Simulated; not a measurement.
# Charge state 0 of V_Ca in CaO (Fm-3m), part 2 of 2

One charge state (0) of a vacancy in CaO (Fm-3m), run in a cell of 54 host atoms with 1 Ca taken out.

Plane-wave PAW DFT, r2SCAN; relaxation and single points of a defect supercell.

So far: The starting structure; Relaxation, r2SCAN.

## (3) Single point

Level of this step: plane-wave PAW DFT, r2SCAN; single point of a neutral defect supercell on the structure relaxed with r2SCAN; PAW set soft_1.

Defect states can disperse in a cell of this size, so the energy is taken again at a 2×2×2 shifted mesh, on the relaxed structure. This run also reports how far each state near the gap is spread.

The sampling is now a 2×2×2 shifted mesh.

Input file q0.point/input.yaml:

```yaml
crystal:
  checkpoint: "../q0.relax_smeared.run"
  host: checkpoint
basis:
  ecutwfc: 500
  xc_grid: 2
hamiltonian:
  xc: r2scan
  pseudopotentials: { kind: paw, paw: { folder: soft_1 } }
kpoints:
  mp_grid: { grid: [2, 2, 2], shift: [0.5, 0.5, 0.5] }
scf:
  occupations: { method: fermi_dirac, width: 0.01 }
  max_iter: 60
output:
  forces: true
  eigenvalues: true
  charged_corrections:
    epsilon: 3.85
    static_epsilon: 16.67
    defect_position: [0.666667, 0.666667, 0.333333]
  eigenstates: { localisation: true }
  populations: true
  band_densities: [{ bands: [v1, v1] }, { bands: [c1, c1] }]
  write_density: true
  write_potential: true
  volumetric_format: npy
checkpoint:
  read: "../q0.relax_smeared.run"
  write: "../q0.point.run"
  compress: false
  write_wavefunctions: false
  write_every: 100000
```

Launch:

```
$ dft run input.yaml --threads 4 --pin off --max-ram 15073MiB --backend cpu --events-out ev --progress --plain --runs-dir out
```

Numbers of over 12 decimals in the logs are rounded to 6 here.

The program printed:

```text
[...]
crystal.checkpoint: the structure is that of <dir>, a `relax` run, at its step 5: its result, under r2scan at a charge of 0 e; 53 atoms read, 0 with a starting moment; crystal.structure_sha256 for this input is
[...]
Crystal: 53 atoms, lattice volume = 711.349 Å³
Basis set: ecut = 500 eV, 18149 PW (Γ), exchange–correlation on 150×150×150 points (8 copies of the dense FFT grid, shifted against one another)
Bands: 264, of which v1, the nominal top of the filled ones, is band 211 counted from 1 (210 counted from 0)
Symmetry: 1 space group operations
[...]
k-points: 4 of 8 (time reversal used)
[...]
Stability of the state it starts from, as read at its close in the unpolarized treatment: not read negative (Ritz values of 1 − χ₀K, real part plus size of imaginary part, from 1.0 to 1.0, by its mixing steps under no symmetry)
[...]
SCF iter  14: F=-62808.854984 eV  HF=-62808.854984 eV  |F-HF|=7.72e-8  |Δ(HF+E_count)|=   2.21e-8  Δρ=2.56e-6  dr2=8.48e-8  dr2_τ=1.56e-9  ethr=2.37e-11  ⟨swp⟩=18.2  Hψ=8304  notcnv=0
SCF 1 converged in 14 iterations: F = -62808.854984 eV  dr2 = 8.48e-8
[...]
SCF converged after 14 iterations
Free energy (F): -62808.854984 eV
[...]
Internal energy: -62808.840574 eV  (E = F + TS)
E sigma→0 (E₀):  -62808.847779 eV
Entropy (-TS):   -0.014410 eV (-0.272 meV/atom)
Fermi energy:    7.315259 eV
[...]
--- Forces (eV/Å), atoms counted from 1 ---
  atom   1  Ca     0.01376796     0.01498002     0.00224864
  atom   2  O     -0.00530321    -0.00521266     0.00957774
  [... 6 atoms left out ...]
  atom   9  Ca    -0.01596217     0.01608487    -0.00063788
  [... 5 atoms left out ...]
  atom  15  Ca     0.00971307     0.01560077     0.01692837
  [... 12 atoms left out ...]
  atom  28  O      0.01712329     0.01719966     0.02288183
  [... 3 atoms left out ...]
  atom  32  O      0.01604842     0.02211150     0.01699460
  [... 1 atom left out ...]
  atom  34  O     -0.02216793    -0.01698344    -0.01712418
  [... 9 atoms left out ...]
  atom  44  O      0.02210097     0.01619034     0.01756496
  [... 1 atom left out ...]
  atom  46  O     -0.01681107    -0.02184788    -0.01744906
  atom  47  Ca    -0.00072955     0.01764742    -0.01468727
  [... 2 atoms left out ...]
  atom  50  O     -0.01604646    -0.01660178    -0.02143940
  [... 1 atom left out ...]
  atom  52  Ca     0.01671536     0.01659760     0.00960522
  [... 1 atom left out ...]
  max |Σ_I F_I| component: 1.29e-2 eV/Å
--- Band table (eV) ---
[...]
[... further k-points left out ...]
--- Löwdin populations: 53 sites ---
  site symbol       q [e]
     0     Ca      8.3244
     1      O      7.3340
  [... 6 atoms left out ...]
     8     Ca      8.3204
  [... 5 atoms left out ...]
    14     Ca      8.3203
  [... 12 atoms left out ...]
    27      O      7.2901
  [... 3 atoms left out ...]
    31      O      7.2901
  [... 1 atom left out ...]
    33      O      7.2898
  [... 9 atoms left out ...]
    43      O      7.2899
  [... 1 atom left out ...]
    45      O      7.2899
    46     Ca      8.3204
  [... 2 atoms left out ...]
    49      O      7.2898
  [... 1 atom left out ...]
    51     Ca      8.3203
  [... 1 atom left out ...]
  spilling = 0.018104 (of n_electrons = 422.000000)
--- Band densities, each state counted as filled ---
  window                                       electrons  max residual (eV)  cut levels
  bands: [v1, v1]                               2.000000             1.5e-6           1
  bands: [c1, c1]                               2.000000             1.5e-6           1
```

It took 1.9 min on 4 threads of Arm Neoverse V2, shared host; peak memory 4.5 GiB; 7.5 min of CPU time.

Under r2SCAN at a 2×2×2 shifted mesh the largest force component on this structure is 0.02 eV/Å.

From eigenstates.tsv, first k-point; energies on the run's zero. The participation number counts the atoms that a state is spread over, of 53; bands count from 0.

```
spin  band  energy (eV)  occupation  participation  largest share on  share
both   204        7.089        2.00           20.8               O46   0.07
both   205        7.089        2.00           20.8               O34   0.08
both   206        7.106        2.00           20.8                O4   0.06
both   207        7.183        2.00           15.0               O32   0.15
both   208        7.183        2.00           15.0               O34   0.14
both   209        7.236        2.00           28.6               O50   0.05
both   210        7.391        0.00           23.6               O46   0.08
both   211        7.391        0.00           23.6               O34   0.09
both   212       12.333        0.00           43.0               Ca5   0.04
both   213       12.380        0.00           42.9              Ca37   0.03
both   214       12.380        0.00           42.9               Ca5   0.03
```

Valence electrons by atom (Löwdin), nearest atoms first, with the excess over far atoms of the same element, which can also hold differences between inequivalent host sites (the log counts sites from 0):

```
atom  distance from the centre (Å)  electrons  excess
 O46                          2.52      7.290  -0.043
 O34                          2.52      7.290  -0.043
 O50                          2.52      7.290  -0.043
 O28                          2.52      7.290  -0.043
 O44                          2.52      7.290  -0.043
 O32                          2.52      7.290  -0.043
Ca52                          3.27      8.320  -0.006
Ca47                          3.27      8.320  -0.006
```

Valence density in the ac plane at fractional y = 0.667, through the centre, with atoms of Ca within 0.45 Å of it. It is the smooth field of the valence electrons, not physical close to the nuclei.

Values in e/Å³, 13 rows by 16 columns, each cell a mean:
```
3.6 1.2 0.1 0.1 0.9 3.7 2.6 0.3 0.1 0.3 2.4 3.3 0.7 0.1 0.2 1.7
0.2 0.2 0.1 0.1 0.1 0.2 0.3 0.1 0.1 0.1 0.1 0.3 0.2 0.1 0.1 0.1
0.1 0.1 0.1 0.1 0.2 0.1 0.1 0.1 0.1 0.2 0.2 0.1 0.1 0.1 0.2 0.3
2.3 0.3 0.1 0.2 2.0 2.9 0.7 0.1 0.1 1.4 3.2 1.1 0.1 0.1 0.7 3.3
5.2 1.5 0.1 0.1 1.6 5.4 3.2 0.3 0.1 0.9 4.8 4.3 0.6 0.1 0.3 3.1
1.0 0.6 0.1 0.1 0.1 0.9 1.2 0.3 0.1 0.1 0.6 1.3 0.4 0.1 0.1 0.2
0.1 0.1 0.1 0.1 0.1 0.1 0.1 0.1 0.0 0.0 0.0 0.1 0.1 0.1 0.1 0.1
0.8 0.1 0.1 0.2 1.4 1.7 0.3 0.1 0.0 0.0 0.0 0.0 0.0 0.1 0.7 2.0
4.8 0.9 0.1 0.2 2.2 5.7 2.8 0.2 0.0 0.0 0.0 0.0 0.0 0.0 0.7 4.6
2.4 1.0 0.1 0.1 0.3 1.8 2.0 0.3 0.1 0.0 0.0 0.0 0.0 0.0 0.1 0.9
0.1 0.1 0.1 0.1 0.1 0.1 0.1 0.1 0.1 0.1 0.0 0.0 0.0 0.0 0.1 0.1
0.3 0.1 0.1 0.2 0.7 0.5 0.1 0.1 0.1 0.7 0.9 0.2 0.1 0.1 0.5 1.0
4.0 0.6 0.1 0.3 3.0 4.9 1.4 0.1 0.1 1.6 5.3 3.0 0.3 0.1 0.9 4.8
```
Columns run along a (10.0 Å), rows up along c (10.0 Å). Atoms in or near the plane, at fractional coordinates: Ca at (0.99, 0.01), Ca at (0.99, 0.33), Ca at (0.00, 0.67), Ca at (0.33, 0.00), Ca at (0.34, 0.33), Ca at (0.34, 0.66), Ca at (0.67, 0.01), Ca at (0.67, 0.66).

Electrostatic potential energy in the ac plane at fractional y = 0.667, through the centre, with atoms of Ca within 0.45 Å of it. With pseudopotentials it is smooth inside the atoms' cores, unlike the true potential.

Values in eV, 13 rows by 16 columns, each cell a mean:
```
-38 -11   8  10  -5 -38 -29   4  10   5 -24 -36  -4   9   7 -16
  5   5  10  11  10   6   3   7  11  11   9   5   6  10  11   9
  9  11  11   9   6   8  10  11   9   6   7  10  11  10   6   4
-23   5  11   5 -22 -30  -2  10   7 -14 -33  -9   9  10  -4 -36
-52 -15   8   8 -15 -52 -35   3   9  -6 -47 -44  -2  10   4 -32
 -7  -3   8  11   8  -5 -11   4  11  10  -1 -12   1  10  11   5
 10  10  11  10   8   9   9  11  13  14  13  11  10  10   9   9
 -5   9  11   5 -14 -16   4  12  14  15  15  14  13   9  -4 -20
-48  -5  10   7 -23 -55 -29   6  13  15  15  15  14  11  -3 -47
-25  -8   8  11   5 -17 -21   2  11  14  14  15  14  13  10  -5
  8   8  10  11  10   9   8   9  10  11  12  14  14  12  11   9
  3  10  11   6  -4   0   9  11   8  -3  -6   6  12  10   0  -8
-40  -1  10   4 -33 -49 -13   9   8 -16 -53 -31   4   9  -7 -49
```
Columns run along a (10.0 Å; values clipped at the 3rd and 97th percentile), rows up along c (10.0 Å). Atoms in or near the plane, at fractional coordinates: Ca at (0.99, 0.01), Ca at (0.99, 0.33), Ca at (0.00, 0.67), Ca at (0.33, 0.00), Ca at (0.34, 0.33), Ca at (0.34, 0.66), Ca at (0.67, 0.01), Ca at (0.67, 0.66).

From the caveats of place-levels on the r2SCAN run of this state at a 2×2×2 shifted mesh, each cut to its opening words:

- charge 0: its alignment with the host at atomic sites is doubtful: the cell is too small to show whether the defect's potential has decayed: take a larger one

## (4) What came out

```
charge                                                                 : 0
total moment                                                           : none, the run has no spin polarisation
energy over the lowest state of this charge, uncorrected               : 0.12 eV
energy gained in the first finished relaxation of this state as set up : 1.54 eV, from the randomly displaced start
largest displacement from the ideal sites                              : 0.16 Å
atoms nearest to the centre                                            : O 2.52, O 2.52, O 2.52, O 2.52, O 2.52, O 2.52 Å
states at the filling edge                                             : filled in part
```

At charge 0 the cell relaxes by 1.54 eV from its start (a figure that depends in part on that start) in its first finished relaxation; after the last one (r2SCAN) atoms stand up to 0.16 Å from the ideal sites. place-levels (r2SCAN) holds charge 0 at 2 μB (lowest) and 0 μB (0.12 eV over the lowest), and puts (+1/0) at 0.00 eV (with band filling) and (0/−1) at 0.12 eV above the valence top, with a gap of 4.18 eV. Another run of this charge, with another spin or start, lies 0.12 eV lower under r2SCAN at a 2×2×2 shifted mesh, a margin that sampling or further relaxation can turn. The energy fell by 1.539 eV from the randomly displaced start; against the sites as typed, O46 ends farthest off, by 0.16 Å, once the mean shift is taken out. Under r2SCAN at a 2×2×2 shifted mesh, some levels at the filling edge are filled in part, under a smearing of 0.01 eV. Fixed occupations did not converge here, and a width of 0.01 eV did. Keep in mind: r2SCAN makes the gap too small and tends to spread out bound carriers.

[Logs are printed without paths, hosts, clocks, repeated set-up lines and the standing remarks that a program may print on its own settings, such as how far it seeks lower states.]

[Hosts, paths, dates, database ids (printed as entryN), source tags and the programs' standing remarks are cut or masked in the printed files.]

[A defect's name tells the site on which it was built; relaxed atoms can leave that site.]

[For some hosts the program warned that the k-mesh of the response run may be too coarse for force constants and the static dielectric constant; such warnings are not shown here.]
